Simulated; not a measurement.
# SrAl2S4 (Cccm): V_S-Sb_Al, q = 0

How does the lattice of SrAl2S4 (Cccm) respond to V_S-Sb_Al at charge 0, and which states lie at the filling edge? The model is a cell of 56 host atoms with 1 site emptied and Sb put on another atom's site.

Method: plane-wave PAW DFT, PBEsol; relaxation and single points of a defect supercell.

**1. Set-up**

The cell holds 55 atoms: 8 Sr, 15 Al, 1 Sb and 31 S. Its edges and angles: a = 14.695 Å, b = 11.978 Å, c = 11.937 Å, α = 75.8°, β = 52.2°, γ = 52.0°. It derives from SrAl2S4 (space group Cccm). Nearest the centre at fractional (0.400, 0.519, 0.855): Sb14 at 1.12 Å, Al12 at 2.37 Å, S48 at 2.66 Å, S30 at 2.88 Å, S25 at 2.97 Å, Sr6 at 3.27 Å, S49 at 3.46 Å, S32 at 3.62 Å.

Screening for the image-charge correction: ε∞ = (5.15, 4.65, 4.64), ε0 = (9.32, 8.46, 7.92), computed on the host (DFPT, PBEsol).

The cell's shortest repeat is 11.8 Å.

**2. Relaxing the atoms, PBEsol**

The atoms start from small random displacements. Forces are taken at one point at (¼, ¼, ¼).

File q0.relax/input.yaml:

```yaml
crystal:
  lattice:
    - [0.0, 10.36681651, 10.41477529]
    - [5.9170856, 0.0, 10.41477529]
    - [5.9170856, 10.36681651, 0.0]
  atoms:
    - { symbol: Sr, position: [0.375, 0.875, 0.125] }
    - { symbol: Sr, position: [0.375, 0.875, 0.625] }
    - { symbol: Sr, position: [0.875, 0.375, 0.125] }
    - { symbol: Sr, position: [0.875, 0.375, 0.625] }
    - { symbol: Sr, position: [0.125, 0.625, 0.375] }
    - { symbol: Sr, position: [0.125, 0.625, 0.875] }
    - { symbol: Sr, position: [0.625, 0.125, 0.375] }
    - { symbol: Sr, position: [0.625, 0.125, 0.875] }
    - { symbol: Al, position: [0.11860937, 0.88139063, 0.11981371] }
    - { symbol: Al, position: [0.11860937, 0.88139063, 0.61981371] }
    - { symbol: Al, position: [0.61860937, 0.38139063, 0.11981371] }
    - { symbol: Al, position: [0.61860937, 0.38139063, 0.61981371] }
    - { symbol: Al, position: [0.38139063, 0.61860937, 0.38018629] }
    - { symbol: Sb, position: [0.38139063, 0.61860937, 0.88018629] }
    - { symbol: Al, position: [0.88139063, 0.11860937, 0.38018629] }
    - { symbol: Al, position: [0.88139063, 0.11860937, 0.88018629] }
    - { symbol: Al, position: [0.36981371, 0.13018629, 0.36860937] }
    - { symbol: Al, position: [0.36981371, 0.13018629, 0.86860937] }
    - { symbol: Al, position: [0.86981371, 0.63018629, 0.36860937] }
    - { symbol: Al, position: [0.86981371, 0.63018629, 0.86860937] }
    - { symbol: Al, position: [0.13018629, 0.36981371, 0.13139063] }
    - { symbol: Al, position: [0.13018629, 0.36981371, 0.63139063] }
    - { symbol: Al, position: [0.63018629, 0.86981371, 0.13139063] }
    - { symbol: Al, position: [0.63018629, 0.86981371, 0.63139063] }
    - { symbol: S, position: [0.32363617, 0.67636383, 0.09106716] }
    - { symbol: S, position: [0.32363617, 0.67636383, 0.59106716] }
    - { symbol: S, position: [0.82363617, 0.17636383, 0.09106716] }
    - { symbol: S, position: [0.82363617, 0.17636383, 0.59106716] }
    - { symbol: S, position: [0.17636383, 0.82363617, 0.40893284] }
    - { symbol: S, position: [0.17636383, 0.82363617, 0.90893284] }
    - { symbol: S, position: [0.67636383, 0.32363617, 0.40893284] }
    - { symbol: S, position: [0.67636383, 0.32363617, 0.90893284] }
    - { symbol: S, position: [0.34106716, 0.15893284, 0.07363617] }
    - { symbol: S, position: [0.34106716, 0.15893284, 0.57363617] }
    - { symbol: S, position: [0.84106716, 0.65893284, 0.07363617] }
    - { symbol: S, position: [0.84106716, 0.65893284, 0.57363617] }
    - { symbol: S, position: [0.15893284, 0.34106716, 0.42636383] }
    - { symbol: S, position: [0.15893284, 0.34106716, 0.92636383] }
    - { symbol: S, position: [0.65893284, 0.84106716, 0.42636383] }
    - { symbol: S, position: [0.65893284, 0.84106716, 0.92636383] }
    - { symbol: S, position: [0.41743095, 0.91743095, 0.33256905] }
    - { symbol: S, position: [0.41743095, 0.91743095, 0.83256905] }
    - { symbol: S, position: [0.91743095, 0.41743095, 0.33256905] }
    - { symbol: S, position: [0.91743095, 0.41743095, 0.83256905] }
    - { symbol: S, position: [0.08256905, 0.08256905, 0.16743095] }
    - { symbol: S, position: [0.08256905, 0.08256905, 0.66743095] }
    - { symbol: S, position: [0.58256905, 0.58256905, 0.16743095] }
    - { symbol: S, position: [0.58256905, 0.58256905, 0.66743095] }
    - { symbol: S, position: [0.08256905, 0.58256905, 0.16743095] }
    - { symbol: S, position: [0.08256905, 0.58256905, 0.66743095] }
    - { symbol: S, position: [0.58256905, 0.08256905, 0.16743095] }
    - { symbol: S, position: [0.58256905, 0.08256905, 0.66743095] }
    - { symbol: S, position: [0.41743095, 0.41743095, 0.33256905] }
    - { symbol: S, position: [0.91743095, 0.91743095, 0.33256905] }
    - { symbol: S, position: [0.91743095, 0.91743095, 0.83256905] }
  host:
    repeats: [1, 1, 1]
    atoms:
      - { symbol: Sr, position: [0.375, 0.875, 0.125] }
      - { symbol: Sr, position: [0.375, 0.875, 0.625] }
      # ... 54 more atoms of the perfect host
basis:
  ecutwfc: 420
  xc_grid: 2
hamiltonian:
  xc: pbesol
kpoints:
  mp_grid: { grid: [1, 1, 1], shift: [0.25, 0.25, 0.25] }
scf:
  occupations: { method: fixed }
  max_iter: 80
output:
  forces: true
  charged_corrections:
    epsilon: [5.15, 4.65, 4.64]
    static_epsilon: [9.32, 8.46, 7.92]
    defect_position: [0.40014, 0.519295, 0.855177]
relax:
  f_tol: 0.03
  max_steps: 80
  random_displacement: { seed: 7951 }
checkpoint:
  write: "../q0.relax.run"
  compress: false
  write_wavefunctions: true
  write_every: 100000
```

The run is started by

```sh
> dft run input.yaml --threads 4 --pin off --max-ram 6594MiB --backend cpu --events-out ev --progress --plain --runs-dir out
```

Numbers of over 12 decimals in the logs are rounded to 6 here.

Log:

```text
[... repeated set-up lines and file paths are left out, and long positions are rounded to six places ...]
Engine: dft, aarch64-unknown-linux-gnu
Pseudopotentials: kind: paw
Pseudopotential: Sr, paw, valence charge 10, recommended cutoff 420 eV (normal), Sr.paw
Pseudopotential: Al, paw, valence charge 3, recommended cutoff 420 eV (normal), Al.paw
Pseudopotential: Sb, paw, valence charge 15, recommended cutoff 420 eV (normal), Sb.paw
Pseudopotential: S, paw, valence charge 6, recommended cutoff 420 eV (normal), S.paw
Functional definition: PBEsol
  exchange = pbesol_x
  correlation = pbesol_c
Crystal: 55 atoms, lattice volume = 1277.713 Å³
Basis set: ecut = 420 eV, 24919 PW (Γ), exchange–correlation on 200×162×160 points (8 copies of the dense FFT grid, shifted against one another)
Bands: 218, of which v1, the nominal top of the filled ones, is band 163 counted from 1 (162 counted from 0)
Symmetry: 1 space group operations
k-points: 1
Non-local potential: Sr, projectors of the file, l = 0: 3, l = 1: 2, l = 2: 2
Non-local potential: Al, projectors of the file, l = 0: 2, l = 1: 2, l = 2: 1
Non-local potential: Sb, projectors of the file, l = 0: 2, l = 1: 2, l = 2: 2, l = 3: 2
Non-local potential: S, projectors of the file, l = 0: 2, l = 1: 2, l = 2: 2
PAW form: soft (Blöchl's): semilocal exchange-correlation on the pseudo side does not see the compensation charge
PAW frozen core: Sr, regenerated for the run's functional, and the local potential with it (the file was generated under x = pbe(κ = 0.804, μ = 0.219515), c = pbe(β = 0.066725))
PAW frozen core: Al, regenerated for the run's functional, and the local potential with it (the file was generated under x = pbe(κ = 0.804, μ = 0.219515), c = pbe(β = 0.066725))
PAW frozen core: Sb, regenerated for the run's functional, and the local potential with it (the file was generated under x = pbe(κ = 0.804, μ = 0.219515), c = pbe(β = 0.066725))
PAW frozen core: S, regenerated for the run's functional, and the local potential with it (the file was generated under x = pbe(κ = 0.804, μ = 0.219515), c = pbe(β = 0.066725))
PAW one-centre angular grid: Sr, 110 points (default); XC on 64 Gauss nodes
PAW one-centre angular grid: Al, 110 points (default); XC on 64 Gauss nodes
PAW one-centre angular grid: Sb, 590 points (default); XC on 64 Gauss nodes
PAW one-centre angular grid: S, 110 points (default); XC on 64 Gauss nodes
Initial density: superposition of atomic densities (neutral atoms: chi_scale 0, normalization atom), corrected by the library's trained network
Initial wavefunctions: pseudopotential atomic-orbital guess
Functional: x = pbesol(κ = 0.804, μ = 0.123457), c = pbesol(β = 0.046)
SCF iter   1: F=—  HF=-69718.792153 eV  |F-HF|=—  |Δ(HF+E_count)|=         —  Δρ=5.93e-3  dr2=1.53e0  ethr=1.77e-3  ⟨swp⟩=8.0  Hψ=788  notcnv=0  defer=53
preconditioner: auto → Resta (q_TF=auto, 2.173 Å⁻¹)  ε∞=3.4  [insulator: Δε(μ)=0.991 eV  Ē_g=11.527 eV  n_scr=192 (ndim 8)  ℏωp=18.0 eV  f_vac=0.039  ε∞_Penn≈3.4]
SCF iter   2: F=—  HF=-69718.462894 eV  |F-HF|=—  |Δ(HF+E_count)|=   3.29e-1  Δρ=2.44e-3  dr2=1.51e-1  ethr=4.69e-4  ⟨swp⟩=4.0  Hψ=292  notcnv=0  defer=53
SCF iter   3: F=—  HF=-69718.427332 eV  |F-HF|=—  |Δ(HF+E_count)|=   3.56e-2  Δρ=1.01e-3  dr2=2.81e-2  ethr=4.63e-5  ⟨swp⟩=5.0  Hψ=331  notcnv=0  defer=53
SCF iter   4: F=—  HF=-69718.423473 eV  |F-HF|=—  |Δ(HF+E_count)|=   3.86e-3  Δρ=3.64e-4  dr2=3.89e-3  ethr=8.62e-6  ⟨swp⟩=4.0  Hψ=237  notcnv=0  defer=53
SCF iter   5: F=—  HF=-69718.424578 eV  |F-HF|=—  |Δ(HF+E_count)|=   1.11e-3  Δρ=1.18e-4  dr2=5.18e-4  ethr=1.19e-6  ⟨swp⟩=4.0  Hψ=538  notcnv=0  defer=53
SCF iter   6: F=—  HF=-69718.424614 eV  |F-HF|=—  |Δ(HF+E_count)|=   3.62e-5  Δρ=3.87e-5  dr2=4.23e-5  ethr=1.59e-7  ⟨swp⟩=2.0  Hψ=325  notcnv=0  defer=53
SCF iter   7: F=-69718.424637 eV  HF=-69718.424637 eV  |F-HF|=7.12e-7  |Δ(HF+E_count)|=   2.31e-5  Δρ=1.49e-5  dr2=7.20e-6  ethr=6.90e-9  ⟨swp⟩=6.0  Hψ=698  notcnv=0
SCF 1 converged in 7 iterations: F = -69718.424637 eV  dr2 = 7.20e-6
  greatest PAW one-centre occupation: 0.998 electrons in one spin orbital (limit 2), on the Sb atom at site 13 (counted from 0), in its partial waves of l = 2
relax step   1: F+E_penalty+E_count = -69718.42463667 eV  Δ(F+E_penalty+E_count) = +0.000e0 eV  max|allowed force component| = 6.263e0 eV/Å  Δτ_max = 0.0000 Å  (7 SCF iters, dr2 threshold 2.25e-5 eV, accepted)
[... the SCF cycles and remarks between the steps are left out from here to the last step ...]
relax step   2: F+E_penalty+E_count = -69721.43549824 eV  Δ(F+E_penalty+E_count) = -3.011e0 eV  max|allowed force component| = 2.049e0 eV/Å  Δτ_max = 0.1948 Å  (6 SCF iters, dr2 threshold 1.00e-4 eV, accepted)
relax step   3: F+E_penalty+E_count = -69722.39270534 eV  Δ(F+E_penalty+E_count) = -9.572e-1 eV  max|allowed force component| = 7.819e-1 eV/Å  Δτ_max = 0.1945 Å  (6 SCF iters, dr2 threshold 1.00e-4 eV, accepted)
relax step   4: F+E_penalty+E_count = -69722.52165491 eV  Δ(F+E_penalty+E_count) = -1.289e-1 eV  max|allowed force component| = 3.023e-1 eV/Å  Δτ_max = 0.2000 Å  (5 SCF iters, dr2 threshold 6.54e-5 eV, accepted)
relax step   5: F+E_penalty+E_count = -69722.59002335 eV  Δ(F+E_penalty+E_count) = -6.837e-2 eV  max|allowed force component| = 3.243e-1 eV/Å  Δτ_max = 0.1774 Å  (6 SCF iters, dr2 threshold 1.33e-5 eV, accepted)
relax step   6: F+E_penalty+E_count = -69722.63334144 eV  Δ(F+E_penalty+E_count) = -4.332e-2 eV  max|allowed force component| = 2.457e-1 eV/Å  Δτ_max = 0.0913 Å  (5 SCF iters, dr2 threshold 1.57e-5 eV, accepted)
relax step   7: F+E_penalty+E_count = -69722.66457842 eV  Δ(F+E_penalty+E_count) = -3.124e-2 eV  max|allowed force component| = 2.481e-1 eV/Å  Δτ_max = 0.2000 Å  (5 SCF iters, dr2 threshold 3.47e-5 eV, accepted)
relax step   8: F+E_penalty+E_count = -69722.67788429 eV  Δ(F+E_penalty+E_count) = -1.331e-2 eV  max|allowed force component| = 8.920e-2 eV/Å  Δτ_max = 0.0307 Å  (4 SCF iters, dr2 threshold 3.53e-5 eV, accepted)
relax step   9: F+E_penalty+E_count = -69722.67979305 eV  Δ(F+E_penalty+E_count) = -1.909e-3 eV  max|allowed force component| = 4.470e-2 eV/Å  Δτ_max = 0.0233 Å  (5 SCF iters, dr2 threshold 1.03e-6 eV, accepted)
SCF iter   1: F=—  HF=-69722.679554 eV  |F-HF|=—  |Δ(HF+E_count)|=         —  Δρ=2.58e-4  dr2=9.08e-4  ethr=4.86e-6  ⟨swp⟩=6.0  Hψ=407  notcnv=0  defer=53
SCF iter   2: F=—  HF=-69722.679428 eV  |F-HF|=—  |Δ(HF+E_count)|=   1.27e-4  Δρ=1.35e-4  dr2=2.10e-4  ethr=2.79e-7  ⟨swp⟩=3.0  Hψ=323  notcnv=0  defer=53
SCF iter   3: F=—  HF=-69722.679365 eV  |F-HF|=—  |Δ(HF+E_count)|=   6.29e-5  Δρ=2.58e-5  dr2=8.80e-6  ethr=6.44e-8  ⟨swp⟩=2.0  Hψ=321  notcnv=0  defer=51
SCF iter   4: F=—  HF=-69722.680388 eV  |F-HF|=—  |Δ(HF+E_count)|=   1.02e-3  Δρ=6.25e-6  dr2=6.93e-7  ethr=2.70e-9  ⟨swp⟩=2.0  Hψ=326  notcnv=0  defer=47
SCF iter   5: F=-69722.680388 eV  HF=-69722.680388 eV  |F-HF|=1.10e-8  |Δ(HF+E_count)|=   1.50e-7  Δρ=2.03e-6  dr2=9.67e-8  ethr=3.07e-11  ⟨swp⟩=6.0  Hψ=807  notcnv=0
SCF 10 converged in 5 iterations: F = -69722.680388 eV  dr2 = 9.67e-8
relax step  10: F+E_penalty+E_count = -69722.68038816 eV  Δ(F+E_penalty+E_count) = -5.951e-4 eV  max|allowed force component| = 1.345e-2 eV/Å  Δτ_max = 0.0130 Å  (5 SCF iters, accepted)
NSCF: frozen V_eff on 1 k-points
the band table was solved once a step of the walk had ended and its energy, with any forces and stress, was formed, with the checks that follow a solve (1190 applications of the Hamiltonian). They found nothing against the state; [...]
SCF converged after 5 iterations
Free energy (F): -69722.680388 eV
Harris-Foulkes:  -69722.680388 eV  (|F-HF|=1.10e-8)
Internal energy: -69722.680388 eV  (E = F + TS)
E sigma→0 (E₀):  -69722.680388 eV
Fermi energy:    6.181888 eV
--- Per-component energies (eV) ---
  E_band       = -1199.890455
  E_kinetic    = 5858.631602
  E_local      = -12441.715193  (includes V_loc(G=0)·N_el)
  E_nonlocal   = 3028.615685
  E_hartree    = 3975.896399
  E_xc         = -5101.899065
  E_vxc        = -4560.968847  (∫ρ·V_xc dr)
  E_paw        = -50587.379548  (= ΣΔE_a)
  E_vpaw       = -1036.247888  (= ΣTr[D̂ρ^β])
  E_aug_tail   = -0.000000  (compensation charges beyond the density's cutoff)
  E_ewald      = -14458.444416
  E_core_change = 3.614150  (= ΣΔE_core)
  E_smearing   = -0.000000  (= −TS)
  E_closure    = -0.000000  (closes the sum)
  Σ components = -69722.680388   (vs F -69722.680388, Δ=0.00e0)
--- Forces (eV/Å), atoms counted from 1 ---
  atom   1  Sr    -0.00225145    -0.00145692    -0.00543389
  atom   2  Sr    -0.00050899    -0.00176638     0.00147862
  [... 3 atoms left out ...]
  atom   6  Sr     0.00117324    -0.00715632    -0.00346337
  [... 1 atom left out ...]
  atom   8  Sr     0.00256824     0.00231135    -0.00218864
  [... 3 atoms left out ...]
  atom  12  Al    -0.00781969    -0.00751341     0.00242097
  [... 1 atom left out ...]
  atom  14  Sb     0.00448295     0.01345404    -0.00583610
  [... 10 atoms left out ...]
  atom  25  S      0.00680549     0.00348426     0.00653895
  atom  26  S     -0.00106207    -0.00440707    -0.00015655
  [... 3 atoms left out ...]
  atom  30  S     -0.00285400    -0.00082701     0.00037962
  [... 1 atom left out ...]
  atom  32  S     -0.00093359    -0.00996178    -0.00017155
  [... 15 atoms left out ...]
  atom  48  S      0.00144329     0.00377232     0.00113212
  atom  49  S      0.00199602     0.00140078     0.00296009
  [... 6 atoms left out ...]
  max |Σ_I F_I| component: 1.99e-5 eV/Å
--- Band table (eV) ---
  k-point 0: bands = ["-29.2456", "-29.1431", "-29.1420", "-29.0726", [... 210 left out ...] "10.6268", "10.6602", "10.7029", "10.7870"]
--- Relaxed structure (10 steps of the walk, 10 accepted, 0 SCFs on fresh bases) ---
  F+E_penalty+E_count = -69722.68038816 eV   max|allowed force component| = 1.345e-2 eV/Å
  atoms:
    - { symbol: Sr, position: [0.366026, 0.886852, 0.134469] }
    - { symbol: Sr, position: [0.379439, 0.864461, 0.630677] }
    [... 3 atoms left out ...]
    - { symbol: Sr, position: [0.117159, 0.627992, 0.874144] }
    [... 1 atom left out ...]
    - { symbol: Sr, position: [0.640292, 0.109557, 0.862681] }
    [... 3 atoms left out ...]
    - { symbol: Al, position: [0.609516, 0.380050, 0.613810] }
    [... 1 atom left out ...]
    - { symbol: Sb, position: [0.401044, 0.542792, 0.889751] }
    [... 10 atoms left out ...]
    - { symbol: S, position: [0.317181, 0.695810, 0.118982] }
    - { symbol: S, position: [0.326379, 0.670054, 0.591618] }
    [... 3 atoms left out ...]
    - { symbol: S, position: [0.193373, 0.791619, 0.909539] }
    [... 1 atom left out ...]
    - { symbol: S, position: [0.669846, 0.324734, 0.909967] }
    [... 15 atoms left out ...]
    - { symbol: S, position: [0.587186, 0.570545, 0.671377] }
    - { symbol: S, position: [0.091849, 0.578350, 0.159313] }
    [... 6 atoms left out ...]
```

Run time: 88 s. Hardware: 4 threads of Arm Neoverse V2, shared host; peak memory 1.9 GiB; 5.6 min of CPU time.

Step by step:

```
step  energy less that of the first step (eV)  largest force component (eV/Å)
   1                                   0.0000                          6.2630
   2                                  -3.0109                          2.0489
   3                                  -3.9681                          0.7819
   4                                  -4.0970                          0.3023
   5                                  -4.1654                          0.3243
   6                                  -4.2087                          0.2457
   7                                  -4.2399                          0.2481
   8                                  -4.2532                          0.0892
   9                                  -4.2552                          0.0447
  10                                  -4.2558                          0.0135
```

The atoms that moved most (Å, from the sites as typed, ahead of the random displacement, the mean shift of all atoms taken out):

```
atom      dx      dy      dz  length
Sb14  -0.385   0.302  -0.572   0.753
 S25   0.287   0.221   0.148   0.392
 S30  -0.179   0.181  -0.143   0.292
Al12  -0.036  -0.158  -0.096   0.188
 S29   0.159   0.037   0.034   0.167
 Sr8  -0.157   0.030   0.011   0.160
 Sr1   0.133   0.004   0.043   0.140
 S31  -0.068  -0.098   0.030   0.123
```

The largest force component ends at 0.0135 eV/Å, within the tolerance of 0.03 eV/Å. The energy fell by 4.26 eV, counted from the randomly displaced start.

The atoms nearest to the centre after the run:

```
atom  distance (Å)
Sb14         0.564
Al12         2.391
 S30         2.588
 S48         2.603
 S25         3.354
 Sr6         3.370
 S49         3.370
 S32         3.551
```

[end of part 1 of 2]

[Logs are printed without paths, hosts, clocks, repeated set-up lines and the standing remarks that a program may print on its own settings, such as how far it seeks lower states.]

[Hosts, paths, dates, database ids (printed as entryN), source tags and the programs' standing remarks are cut or masked in the printed files.]

[A defect's name tells the site on which it was built; relaxed atoms can leave that site.]

[For some hosts the program warned that the k-mesh of the response run may be too coarse for force constants and the static dielectric constant; such warnings are not shown here.]
